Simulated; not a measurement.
## Cost against accuracy in the optics of C

Aim: to see which settings the spectrum of C depends on, and what each costs.

Main program and level: unnamed code; DFT, PBE, plane-wave PAW, default files, scalar-relativistic, independent-particle optical response without local fields.

**1. The structure**

The structure is cubic, space group Fd-3m (No. 227). The conventional cell has a = 3.567 Å, b = 3.567 Å, c = 3.567 Å, α = 90.00°, β = 90.00°, γ = 90.00°. Nearest to C lie 4 C at 1.54 Å.

**2. Spectrum**

With the density converged, the vertical transitions are summed over the zone.

input.yaml

```yaml
crystal:
  lattice:
    - [0.0, 1.78337, 1.78337]
    - [1.78337, 0.0, 1.78337]
    - [1.78337, 1.78337, 0.0]
  atoms:
    - { symbol: C, position: [0.75, 0.75, 0.75] }
    - { symbol: C, position: [0.5, 0.5, 0.5] }
kpoints:
  mp_grid: { grid: [11, 11, 11] }
scf:
  occupations: { method: fixed }
hamiltonian:
  xc: pbe
  pseudopotentials: { kind: paw }
output:
  optics:
    e_range: [0, 20]
    de: 0.05
    sigma: 0.1
    nscf_kmesh: { grid: [14, 14, 14] }
    bands: { spectra_wanted_up_to: 20 }
```

Started as:

```sh
dft run input.yaml --threads 4 --pin off --max-ram 8192MiB --backend cpu --events-out ev --progress --plain --runs-dir out
```

Numbers of over 12 decimals in the logs are rounded to 6 here.

The program printed:

```text
[...]
Crystal: 2 atoms, lattice volume = 11.344 Å³
Basis set: ecut = 420 eV, 229 PW (Γ)
Bands: 8, of which v1, the nominal top of the filled ones, is band 4 counted from 1 (3 counted from 0)
[...]
Space group: Fd-3m (ITA 227), of the structure as read, at distance tolerance 2.2e-5 Å
k-points: 56 of 1331
[...]
preconditioner: auto → none  [insulator: Δε(μ)=4.144 eV  Ē_g=19.632 eV  n_scr=0 (ndim 8)  ℏωp=31.2 eV  f_vac=0.000  ε∞_Penn≈3.5]
[...]
SCF 1 converged in 7 iterations: F = -501.615474 eV  dr2 = 3.01e-13
[...]
SCF converged after 7 iterations
Free energy (F): -501.615474 eV
[...]
Fermi energy:    13.316472 eV
[...]
(head of the table of spectra)
# eps_inf(xx yy zz) = 5.957210 5.957210 5.957210
# eps_inf_bands = all
# eps_inf_summed_bands(xx yy zz) = 5.927875 5.927875 5.927875
# eps_inf_completed(xx yy zz) = 5.957210 5.957210 5.957210
# k_sum = mesh_cells
# eps2_relative_error = 0.0013
# eps_inf_relative_error = 0.0041
# f_sum_n_eff(xx yy zz) = 6.918319 6.918319 6.918319 of n_electrons = 8.000000
# f_sum_n_eff_momentum_only(xx yy zz) = 7.626232 7.626232 7.626232
# n_bands = 13
# n_bands_set_by = photon_energy
# valid_up_to_ev = 27.185356
# evaluated_top_ev = 60.500000
# all_electron_strengths = true
# band_completion = completed
# lanczos_steps = 4
# wanted_up_to_ev = 20.000000
# change_inside_cells = 0.0002 (estimated)
```

Elapsed: 2 s, on 4 threads of Arm Neoverse V2, shared host; peak memory 0.47 GiB; 6.7 s of CPU time.

This step gave:

* electronic dielectric constant ε∞, mean over x, y and z (by symmetry where fewer were run): 5.957
* absorption onset, first axis (α over 10⁴ cm⁻¹, or the direct gap if that lies higher): 5.594 eV
* main peak of Im epsilon, first axis: 11.11 eV
* least direct gap on the mesh: 5.594 eV
* bands summed: 13
* spectra valid up to: 27.19 eV
* program's estimate of the k-sum error in Im epsilon: 0.13 %
* electrons in the f-sum: 6.918

The Im ε, any direction has structure finer than the step of the table below, so its rows give means over 1 eV, whole bins alone (the curve runs from 0 to 20 eV). Peaks (eV: height): 11.1: 33.9.

Table of Im ε, any direction by photon energy; means over each step:

photon energy (eV), Im ε, any direction and a bar:
```
        5        0.0 
        6        1.7 ##
        7        3.1 ####
        8        4.0 ######
        9        5.3 ########
       10        7.7 ###########
       11       20.7 ##############################
       12       12.3 ##################
       13        7.3 ###########
       14        5.6 ########
       15        4.4 ######
       16        3.3 #####
       17        2.4 ####
       18        1.8 ###
       19        1.3 ##
```

**3. Static response with local fields, r2SCAN**

Perturbation theory gives the static response with local fields and the functional's kernel, and it needs no empty bands.

This step: DFT, r2SCAN, plane-wave PAW, default files, scalar-relativistic, static field response by perturbation theory with local fields.

input.yaml, the sections that differ from step 2:

```yaml
hamiltonian:
  xc: r2scan
  pseudopotentials: { kind: paw }
dielectric: {}
# crystal, kpoints, scf: as in step 2
# output: removed
```

The program printed:

```text
[...]
Crystal: 2 atoms, lattice volume = 11.344 Å³
Basis set: ecut = 500 eV, 283 PW (Γ), exchange–correlation on 80×80×80 points (64 copies of the dense FFT grid, shifted against one another)
Bands: 8, of which v1, the nominal top of the filled ones, is band 4 counted from 1 (3 counted from 0)
[...]
k-points: 126 of 1331 (irreducible under 8 space group operations, time reversal used)
[...]
SCF 1 converged in 7 iterations: F = -503.111044 eV  dr2 = 6.63e-12
[...]
DFPT response loops at Γ: preconditioner auto → none (the input reference at scf.mixing.eps_inf says where Resta's filter doesn't serve); β = 0.50; Broyden in place of MSR1
[...]
Bands: 5, of which v1, the nominal top of the filled ones, is band 4 counted from 1 (3 counted from 0)
k-points: 182 of 1728 (irreducible under 12 space group operations)
[...]
SCF 1 converged in 2 iterations: F = -503.110234 eV  dr2 = 7.64e-8
[...]
SCF converged after 7 iterations
Free energy (F): -503.111044 eV
[...]
Fermi energy:    13.288436 eV
[...]
ε∞ (high-frequency dielectric tensor):
[...]
solved inside a basis spanned on kpoints, on 12×12×12 k-points, its susceptibility summed on 16×16×16: ε∞ is read to err by 1.5e-2, Z* by 4.1e-3 e (field_mesh: kpoints solves on kpoints)
```

The job ended after 6.2 s (4 threads; peak memory 0.46 GiB).

This step gave:

```
electronic dielectric constant ε∞, mean over x, y and z (by symmetry where fewer were run) : 5.789
```

ε∞ with local fields:

```
5.79 0.00 0.00
0.00 5.79 0.00
0.00 0.00 5.79
```

Diagonal elements. Born, by row:

| atom | Z*xx (e) | Z*yy (e) | Z*zz (e) |
| --- | --- | --- | --- |
| C1 | 0 | 0 | 0 |
| C2 | 0 | 0 | 0 |

The ε∞ with local fields is isotropic, 5.79.

**4. All-electron LAPW**

The same functional with all electrons and no frozen core.

This step: DFT, PBE, all-electron LAPW, scalar-relativistic, independent-particle optical response without local fields.

input.yaml, the sections that differ from step 3:

```yaml
hamiltonian:
  xc: pbe
  pseudopotentials: { kind: all_electron, lapw: {} }
output:
  optics:
    e_range: [0, 20]
    de: 0.05
    sigma: 0.1
    nscf_kmesh: { grid: [20, 20, 20] }
    bands: { spectra_wanted_up_to: 20 }
# crystal, kpoints, scf: as in step 3
# dielectric: removed
```

The program printed:

```text
[...]
Crystal: 2 atoms, lattice volume = 11.344 Å³
Basis set: ecut = 531.184894 eV, 331 PW (Γ), exchange–correlation at level 2
Bands: 10, of which v1, the nominal top of the filled ones, is band 6 counted from 1 (5 counted from 0)
[...]
k-points: 56 of 1331
[...]
SCF 1 converged in 7 iterations: F = -2073.468155 eV  dr2 = 2.59e-13
[...]
SCF converged after 7 iterations
Free energy (F): -2073.468155 eV
[...]
Fermi energy:    13.628170 eV
[...]
(head of the table of spectra)
# eps_inf(xx yy zz) = 5.935961 5.935961 5.935961
# eps_inf_bands = summed_not_served
# eps_inf_summed_bands(xx yy zz) = 5.935961 5.935961 5.935961
# eps_inf_relative_error = 0.0042
# f_sum_n_eff(xx yy zz) = 7.770340 7.770340 7.770340 of n_electrons = 12.000000
# n_bands = 16
# n_bands_set_by = photon_energy
# valid_up_to_ev = 27.240204
# evaluated_top_ev = 310.100000
```

Run time: 5 s. Hardware: 4 threads; peak memory 0.28 GiB; 19 s of CPU time.

Numbers from this step:

* electronic dielectric constant ε∞, mean over x, y and z (by symmetry where fewer were run): 5.936
* least direct gap on the mesh: 5.600 eV
* bands summed: 16
* spectra valid up to: 27.24 eV
* electrons in the f-sum: 7.770

The sum runs over mesh points 0.15 Å⁻¹ apart with no interpolation, so peaks are partly noise of the mesh and static values carry its error.

The Im ε has structure finer than the step of the table below, so its rows give means over 0.5 eV, whole bins alone (the curve runs from 0 to 20 eV). Peaks (eV: height): base run 11.10: 33.9; all-electron LAPW 10.10: 12.5, 11.05: 31.5, 11.55: 38.5, 12.90: 13.8.

The runs together. Table of Im ε by photon energy; means over each step:

| photon energy (eV) | base run | all-electron LAPW |
| --- | --- | --- |
| 5.0 | 0 | 0 |
| 5.5 | 0.283 | 0.169 |
| 6.0 | 1.85 | 1.73 |
| 6.5 | 2.61 | 2.89 |
| 7.0 | 3.10 | 2.84 |
| 7.5 | 3.54 | 3.65 |
| 8.0 | 4.00 | 4.03 |
| 8.5 | 4.54 | 4.65 |
| 9.0 | 5.23 | 5.45 |
| 9.5 | 6.16 | 5.87 |
| 10.0 | 7.58 | 8.38 |
| 10.5 | 10.4 | 9.40 |
| 11.0 | 24.5 | 23.2 |
| 11.5 | 19.0 | 23.9 |
| 12.0 | 11.9 | 7.95 |
| 12.5 | 8.95 | 7.59 |
| 13.0 | 7.21 | 10.8 |
| 13.5 | 6.20 | 5.29 |
| 14.0 | 5.62 | 4.20 |
| 14.5 | 5.11 | 5.29 |
| 15.0 | 4.32 | 4.98 |
| 15.5 | 3.90 | 4.45 |
| 16.0 | 3.32 | 2.68 |
| 16.5 | 2.83 | 2.47 |
| 17.0 | 2.43 | 2.51 |
| 17.5 | 2.10 | 2.65 |
| 18.0 | 1.80 | 1.74 |
| 18.5 | 1.54 | 1.41 |
| 19.0 | 1.32 | 1.04 |
| 19.5 | 1.15 | 1.21 |

ε∞ goes from 5.96 to 5.94 and the least direct gap hardly moves (5.594 to 5.600 eV), at 2.5 times the base run's time. This run lacks the estimate for the higher bands; the summed bands alone gave 5.93 in the other. Part of this change is the error of a sum at mesh points without interpolation, not the method.

**5. Norm-conserving files**

Norm-conserving potentials need a higher cutoff and treat the core region otherwise than PAW, so they check the potentials.

This step: DFT, PBE, plane waves, norm-conserving files, scalar-relativistic, independent-particle optical response without local fields.

input.yaml, the sections that differ from step 4:

```yaml
hamiltonian:
  xc: pbe
  pseudopotentials: { kind: nc }
output:
  optics:
    e_range: [0, 20]
    de: 0.05
    sigma: 0.1
    nscf_kmesh: { grid: [14, 14, 14] }
    bands: { spectra_wanted_up_to: 20 }
# crystal, kpoints, scf: as in step 4
```

The program printed:

```text
[...]
Crystal: 2 atoms, lattice volume = 11.344 Å³
Basis set: ecut = 1115.666836 eV, 941 PW (Γ)
Bands: 8, of which v1, the nominal top of the filled ones, is band 4 counted from 1 (3 counted from 0)
[...]
k-points: 56 of 1331
[...]
SCF 1 converged in 6 iterations: F = -327.821970 eV  dr2 = 2.88e-10
[...]
SCF converged after 6 iterations
Free energy (F): -327.821970 eV
[...]
Fermi energy:    13.341564 eV
[...]
(head of the table of spectra)
# eps_inf(xx yy zz) = 5.930159 5.930159 5.930159
# eps_inf_bands = all
# eps_inf_summed_bands(xx yy zz) = 5.901984 5.901984 5.901984
# eps_inf_completed(xx yy zz) = 5.930159 5.930159 5.930159
# k_sum = mesh_cells
# eps2_relative_error = 0.0014
# eps_inf_relative_error = 0.0041
# f_sum_n_eff(xx yy zz) = 6.856524 6.856524 6.856524 of n_electrons = 8.000000
# f_sum_n_eff_momentum_only(xx yy zz) = 7.574608 7.574608 7.574608
# n_bands = 13
# n_bands_set_by = photon_energy
# valid_up_to_ev = 27.243974
# evaluated_top_ev = 60.550000
# band_completion = completed
# lanczos_steps = 7
# wanted_up_to_ev = 20.000000
# change_inside_cells = 0.0002 (estimated)
```

Elapsed: 1.9 s, on 4 threads; peak memory 0.48 GiB.

This step gave:

| Property | Result |
| --- | --- |
| electronic dielectric constant ε∞, mean over x, y and z (by symmetry where fewer were run) | 5.930 |
| absorption onset, first axis (α over 10⁴ cm⁻¹, or the direct gap if that lies higher) | 5.607 eV |
| least direct gap on the mesh | 5.607 eV |
| bands summed | 13 |
| program's estimate of the k-sum error in Im epsilon | 0.14 % |
| electrons in the f-sum | 6.857 |

The Im ε has structure finer than the step of the table below, so its rows give means over 0.5 eV, whole bins alone (the curve runs from 0 to 20 eV). Peaks (eV: height): base run 11.10: 33.9; norm-conserving files 11.10: 33.7.

The runs together. The Im ε by photon energy; means over each step:

| photon energy (eV) | base run | norm-conserving files |
| --- | --- | --- |
| 5.0 | 0 | 0 |
| 5.5 | 0.283 | 0.252 |
| 6.0 | 1.85 | 1.82 |
| 6.5 | 2.61 | 2.60 |
| 7.0 | 3.10 | 3.09 |
| 7.5 | 3.54 | 3.53 |
| 8.0 | 4.00 | 3.99 |
| 8.5 | 4.54 | 4.53 |
| 9.0 | 5.23 | 5.21 |
| 9.5 | 6.16 | 6.14 |
| 10.0 | 7.58 | 7.56 |
| 10.5 | 10.4 | 10.4 |
| 11.0 | 24.5 | 24.5 |
| 11.5 | 19.0 | 18.8 |
| 12.0 | 11.9 | 11.9 |
| 12.5 | 8.95 | 8.91 |
| 13.0 | 7.21 | 7.17 |
| 13.5 | 6.20 | 6.14 |
| 14.0 | 5.62 | 5.56 |
| 14.5 | 5.11 | 5.08 |
| 15.0 | 4.32 | 4.29 |
| 15.5 | 3.90 | 3.88 |
| 16.0 | 3.32 | 3.31 |
| 16.5 | 2.83 | 2.82 |
| 17.0 | 2.43 | 2.42 |
| 17.5 | 2.10 | 2.09 |
| 18.0 | 1.80 | 1.79 |
| 18.5 | 1.54 | 1.53 |
| 19.0 | 1.32 | 1.31 |
| 19.5 | 1.15 | 1.14 |

ε∞ goes from 5.96 to 5.93, the least direct gap goes from 5.59 to 5.61 eV, the onset goes from 5.59 to 5.61 eV and the main peak stays at 11.1 eV, at about the same cost.

**6. Cost and result**

Missteps, static runs and runs along another axis are left out of this table.

Times are for 4 threads of Arm Neoverse V2, shared host. The series side by side:

| no. | run | electronic dielectric constant ε∞, mean over x, y and z (by symmetry where fewer were run) | least direct gap on the mesh (eV) | time | memory (GiB) |
| --- | --- | --- | --- | --- | --- |
| 1 | spectrum | 5.957 | 5.594 | 2 s | 0.47 |
| 2 | all-electron LAPW (k not converged) | 5.936 | 5.600 | 5 s | 0.28 |
| 3 | norm-conserving files | 5.930 | 5.607 | 1.9 s | 0.48 |

**7. Outcome**

```json
{"electronic dielectric constant ε∞, mean over x, y and z (by symmetry where fewer were run) (independent particles)": "5.96", "absorption onset, first axis (α over 10⁴ cm⁻¹, or the direct gap if that lies higher)": "5.59 eV", "main peak of Im epsilon, first axis": "11.1 eV", "electronic dielectric constant ε∞, mean over x, y and z (by symmetry where fewer were run) (static response with local fields, r2SCAN)": "5.79"}
```

What this shows: ε∞ changes by under 1 % in “norm-conserving files” and “all-electron LAPW, against the summed bands alone”. Lines 0.1 eV wide carry a tail of absorption under the direct gap, past the threshold already at 5.53 eV. In the base spectrum excitons and phonon-assisted transitions are missing, and so are local fields; PBE gaps are as a rule too small, which pulls the onset down and ε∞ up. In the base run ε includes the program's bounded estimate of what the bands above those summed add.

[Logs are printed without paths, hosts, clocks, repeated set-up lines and the standing remarks that a program may print on its own settings, such as how far it seeks lower states.]

[Hosts, paths, dates, database ids (printed as entryN), source tags and the programs' standing remarks are cut or masked in the printed files.]
